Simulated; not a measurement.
# How settings change the result for liquid (K,Li)2CO3 at 1100 K (180 atoms)

Aim: see how far forces, energy, pressure and gap of liquid (K,Li)2CO3 at 1100 K (180 atoms) move when the settings change, and what each change costs. A setting counts as converged where the r.m.s. difference of forces stays under 1 % of the r.m.s. force.

Method: Kohn-Sham DFT, PBE, PAW (set soft_2), plane waves.

Most raw output is cut from this account.

## 1. Starting point

The cell holds 180 atoms: 30 C, 90 O, 23 K and 37 Li. Cell: a = 13.844 Å, b = 13.844 Å, c = 13.844 Å, α = 90.0°, β = 90.0°, γ = 90.0°. 23 K+, 37 Li+, 30 CO3 2- placed at random, at 1.85 g/cm³; overlaps pushed apart, then 10 ps at 1500 K with harmonic planar carbonate ions with charges +1 on C and -1 on O; Joung-Cheatham ions (J. Phys. Chem. B 112, 9020 (2008)); charges of ions scaled by 0.8. Snapshot after 20 ps at 1100 K and fixed volume. The starting density is a measured one.

Before any run, some limits are plain. The network of bonds at the start is that of the classical potential that made the cell, and needn't be the one that DFT or experiment would give. The Brillouin zone is sampled at Γ only, in a cell whose shortest periodic width is 14 Å.

## 2. Plane-wave single point

This run is the reference for what follows, at a cutoff of 420 eV.

The input, input.yaml:

```yaml
crystal:
  lattice:
    - [13.84441, 0.0, 0.0]
    - [0.0, 13.84441, 0.0]
    - [0.0, 0.0, 13.84441]
  atoms:
    - { symbol: C, position: [0.22429, 0.65114, 0.28939] }
    - { symbol: O, position: [0.30509, 0.65145, 0.24072] }
    - { symbol: O, position: [0.15008, 0.66155, 0.24308] }
    - { symbol: O, position: [0.23329, 0.66463, 0.37827] }
    - { symbol: C, position: [0.49254, 0.75237, 0.37646] }
    - { symbol: O, position: [0.50448, 0.83362, 0.40544] }
    - { symbol: O, position: [0.52635, 0.72136, 0.29263] }
    - { symbol: O, position: [0.4594, 0.68733, 0.44279] }
    - { symbol: C, position: [0.61111, 0.16346, 0.45903] }
    - { symbol: O, position: [0.68094, 0.22548, 0.48034] }
    - { symbol: O, position: [0.52165, 0.18716, 0.48964] }
    - { symbol: O, position: [0.6255, 0.10773, 0.38496] }
    - { symbol: C, position: [0.4599, 0.64159, 0.78991] }
    - { symbol: O, position: [0.43481, 0.5966, 0.85932] }
    - { symbol: O, position: [0.42033, 0.64451, 0.71264] }
    - { symbol: O, position: [0.51313, 0.70423, 0.8083] }
    - { symbol: C, position: [0.78002, 0.76752, 0.75225] }
    - { symbol: O, position: [0.70828, 0.83346, 0.76728] }
    - { symbol: O, position: [0.8062, 0.75449, 0.6721] }
    - { symbol: O, position: [0.81131, 0.71616, 0.82544] }
    - { symbol: C, position: [0.38452, 0.2584, 0.79802] }
    - { symbol: O, position: [0.44815, 0.21082, 0.76028] }
    - { symbol: O, position: [0.30573, 0.23278, 0.75711] }
    - { symbol: O, position: [0.37956, 0.32589, 0.84868] }
    - { symbol: C, position: [0.24675, 0.71997, 0.95178] }
    - { symbol: O, position: [0.16096, 0.70196, 0.95449] }
    - { symbol: O, position: [0.26974, 0.75016, 0.86356] }
    - { symbol: O, position: [0.3002, 0.68332, 0.00242] }
    - { symbol: C, position: [0.86387, 0.47449, 0.61632] }
    - { symbol: O, position: [0.95489, 0.4963, 0.62574] }
    - { symbol: O, position: [0.81568, 0.50604, 0.54255] }
    - { symbol: O, position: [0.8127, 0.41235, 0.66832] }
    [... 142 atom lines left out ...]
    - { symbol: Li, position: [0.04969, 0.57806, 0.9844] }
    - { symbol: Li, position: [0.73449, 0.41278, 0.78519] }
    - { symbol: Li, position: [0.15416, 0.5987, 0.60289] }
    - { symbol: Li, position: [0.24138, 0.34585, 0.80179] }
    - { symbol: Li, position: [0.33055, 0.05107, 0.05384] }
    - { symbol: Li, position: [0.42036, 0.73803, 0.91293] }
kpoints:
  mp_grid: { grid: [1, 1, 1] }
hamiltonian:
  xc: pbe
scf:
  occupations: { method: gaussian, width: 0.05 }
output:
  forces: true
  stress: true
  populations: true
  dos:
    method: { smearing: { sigma: 0.15 } }
    de: 0.1
    projected: { site_lists: { C: [C], K: [K], Li: [Li], O: [O] } }
  eigenvalues: true
  write_density: true
  write_potential: true
  volumetric_format: npy
  elf: true
```

The run is started by

```console
$ dft run input.yaml --threads 8 --pin off --max-ram 15872MiB --backend cpu --events-out ev --progress --plain --runs-dir out
```

Wall time 35 s (8 threads of Intel Xeon Platinum 8259CL at 2.50GHz (Skylake/Cascade Lake), shared host); peak memory 4.5 GiB; 4.3 min of CPU time.

The run gave:

* free energy: -101601.6038 eV
* free energy per atom: -564.4534 eV/atom
* SCF cycles: 11
* pressure: 5.39 GPa
* r.m.s. force component: 2.494 eV/Å
* longest force: 14.15 eV/Å
* Fermi energy: 4.152 eV
* gap (highest filled to lowest empty level): 1.988 eV
* spilling of the projection: 0.009411

The r.m.s. force component of 2.5 eV/Å and the pressure of 5.4 GPa set the scale for the differences below.

## 3. Functional revPBE

This functional strengthens the gradient correction of exchange, which tends to weaken binding against PBE.

This step: Kohn-Sham DFT, revPBE, PAW (set soft_2), plane waves.

Changes to input.yaml since step 2:

```diff
@@ -10,3 +10,3 @@
 hamiltonian:
-  xc: pbe
+  xc: revpbe
 scf:
@@ -22,5 +22 @@
   eigenvalues: true
-  write_density: true
-  write_potential: true
-  volumetric_format: npy
-  elf: true
```

Elapsed: 33 s, on 8 threads; peak memory 4.5 GiB.

Forces differ from the reference by 86 meV/Å r.m.s., 3.4 % of their size; the pressure by +1.9 GPa and the gap by +0.20 eV.

## 4. Cutoff 250 eV

A lower cutoff means fewer plane waves; the question is what that does to the forces. It goes from 420 to 250 eV.

This step: Kohn-Sham DFT, PBE, PAW (set soft_2), plane waves.

Changes to input.yaml since step 3:

```diff
@@ -10,3 +10,3 @@
 hamiltonian:
-  xc: revpbe
+  xc: pbe
 scf:
@@ -22 +22,3 @@
   eigenvalues: true
+basis:
+  ecutwfc: "250 eV"
```

It took 20 s on 8 threads; peak memory 2.4 GiB; 2.4 min of CPU time.

The program notes that the cutoff lies under the one recommended for these potentials.

Forces differ from the reference by 291 meV/Å r.m.s., 12 % of their size, far over a tolerance of 1 %; the energy by +1073 meV/atom, the pressure by -0.036 GPa and the gap by -0.051 eV. The setting is coarser than the default on purpose.

## 5. Accuracy high

The program's preset is set to high. The cutoff stays at 420 eV, so this doesn't test the plane-wave basis.

Changes to input.yaml since step 4:

```diff
@@ -22,3 +22,2 @@
   eigenvalues: true
-basis:
-  ecutwfc: "250 eV"
+accuracy: high
```

The job ended after 37 s (8 threads; peak memory 4.8 GiB).

Forces differ from the reference by 0.004 meV/Å r.m.s., 2.0e-4 % of their size, well within a tolerance of 1 %.

## 6. Support functions medium

The cell is solved in localised support functions. Besides, the program derives a nominal cutoff of 464 eV for this run, against the reference's 420.

This step: Kohn-Sham DFT, PBE, PAW (set soft_2), localised support functions (medium).

Changes to input.yaml since step 5:

```diff
@@ -13,2 +13,4 @@
   occupations: { method: gaussian, width: 0.05 }
+  eigensolver: { kind: { support_functions: { accuracy: medium } } }
+  max_iter: 150
 output:
@@ -22,2 +24 @@
   eigenvalues: true
-accuracy: high
```

It took 3.7 min on 8 threads; peak memory 8.1 GiB.

The program notes that the band table was not solved further than the SCF left it and it switched symmetry off.

Keys that differ from the reference: support_functions.accuracy = "medium" and scf.max_iter = 150.

Forces differ from the reference by 5.9 meV/Å r.m.s., 0.24 % of their size, well within a tolerance of 1 %; the energy by -4.9 meV/atom and the pressure by -0.024 GPa. It took 3.7 min and 15 cycles; the reference's time can't be set against it, since the two runs asked for unlike analyses.

## 7. Changed: scf.initial_density.chi_scale = 0.1 and total_charge = -1

Changed here: scf.initial_density.chi_scale = 0.1 and total_charge = -1.

This step: Kohn-Sham DFT, PBE, PAW (set soft_2), plane waves.

input.yaml, the sections that differ from step 6:

```yaml
scf:
  occupations: { method: gaussian, width: 0.05 }
  initial_density: { chi_scale: 0.1 }
output:
  forces: true
  stress: true
  populations: true
  dos:
    method: { smearing: { sigma: 0.1 } }
    de: 0.1
    projected: { site_lists: { C: [C], K: [K], Li: [Li], O: [O] } }
  eigenvalues: true
total_charge: -1
# crystal, kpoints, hamiltonian: as in step 6
```

Elapsed: 61 s, on 8 threads; peak memory 4.5 GiB; 7.6 min of CPU time.

Forces differ from the reference by 62 meV/Å r.m.s., 2.5 % of their size. It took 61 s and 27 cycles; the reference's time can't be set against it, since the two runs asked for unlike analyses.

## 8. The ladder side by side

Differences are against the plane-wave reference (Kohn-Sham DFT, PBE, PAW (set soft_2), plane waves), whose r.m.s. force component is 2.49 eV/Å. Energies are set beside the reference only for runs with its functional, potentials and electron count. The program adds a Pulay correction for the finite basis to its stress, so pressure follows the cutoff otherwise than in a code without one. Times are for 8 threads of Intel Xeon Platinum 8259CL at 2.50GHz (Skylake/Cascade Lake), shared host. The reference's time includes ELF and grids, which some other runs skip.

```
                                                      run  Δ force, r.m.s. (meV/Å)  share of r.m.s. force (%)  Δ energy (meV/atom)  Δ pressure (GPa)  Δ gap (eV)  cycles     time  host memory (GiB)
                                                reference                        -                          -                    -                 -           -      11     35 s                4.5
                                        functional revPBE                     85.5                       3.43                    -              1.94       0.196      11     33 s                4.5
                                            cutoff 250 eV                      291                       11.7                 1073           -0.0361     -0.0506      12     20 s                2.4
                                            accuracy high                    0.004                     2.0e-4                    0                 0           0      13     37 s                4.8
                                 support functions medium                     5.95                      0.238                -4.92           -0.0238      9.0e-4      15  3.7 min                8.1
scf.initial_density.chi_scale = 0.1 and total_charge = -1                     61.7                       2.47                    -                 -           -      27     61 s                4.5
```

## 9. What the reference run shows

The comparisons rest on this run, so its electronic structure is set out here.

Length of the force by element:

```
element  coordination  atoms  mean length of the force (eV/Å)  spread  least  most
      C           all     30                             4.99    2.38   1.39  11.7
      K           all     23                            0.676   0.389  0.142  1.48
     Li           all     37                            0.683   0.301  0.206  1.36
      O           all     90                             4.25    2.95  0.774  14.2
```

Löwdin charges by element (they lack the spilled electrons, 0.051 e an atom on average):

```
element  coordination  atoms  mean charge (e)  spread   least    most
      C           all     30            0.646  0.0271   0.584   0.697
      K           all     23            0.850   0.015   0.828   0.882
     Li           all     37            0.775  0.0119   0.756   0.802
      O           all     90           -0.649  0.0484  -0.754  -0.538
```

States in the cell by windows of 1 eV, zero at the Fermi level; the larger projections on atomic orbitals stand beside the total:

```
from (eV)  to (eV)  total    O p   C p  Li s   O s
      -14      -13   25.3    0.4   0.1   0.1   0.0
      -13      -12    0.6    0.0   0.0   0.0   0.0
      -12      -11    0.0    0.0   0.0   0.0   0.0
      -11      -10    6.1    3.4   0.1   0.2   1.6
      -10       -9   43.7   24.7   1.4   1.3  11.4
       -9       -8   84.3   52.3  16.7   1.2  11.0
       -8       -7   97.4   62.0  20.8   0.7  11.5
       -7       -6    8.5    5.5   1.6   0.0   1.1
       -6       -5    3.7    3.5   0.0   0.1   0.0
       -5       -4   82.7   78.5   0.2   1.6   0.3
       -4       -3  122.1  117.4   0.4   1.1   0.3
       -3       -2   55.5   53.9   0.1   0.2   0.1
       -2       -1   33.8   33.0   0.0   0.1   0.1
       -1        0    2.1    2.0   0.0   0.0   0.0
        0        1    0.9    0.1   0.0   0.2   0.1
        1        2   11.6    1.9   1.8   1.8   0.7
        2        3   28.4    5.3   5.2   4.6   1.3
        3        4   55.3   10.5  11.2   7.6   1.5
        4        5   68.2    7.2   7.7   9.7   1.5
```

Between -26 and -14 eV lie 292 more states.

The stored curve holds about 858 of the 978 electrons; the rest, give or take the few that broadening carries across the Fermi level, lie in deeper levels below its range.

The levels nearest the highest filled one (over half full), pooled over k-points and spins:

```
level less the highest filled one (eV)  occupation
                                -0.472           2
                                -0.461           2
                                -0.451           2
                                -0.121           2
                               -0.0954           2
                                     0           2
                                  1.99           0
                                  2.51           0
                                  2.57           0
                                  2.66           0
                                  2.77           0
                                  2.91           0
```

[end of part 1 of 2]

[Logs are printed without paths, hosts, clocks, repeated set-up lines and the standing remarks that a program may print on its own settings, such as how far it seeks lower states.]

[Hosts, paths, dates, database ids (printed as entryN), source tags and the programs' standing remarks are cut or masked in the printed files.]
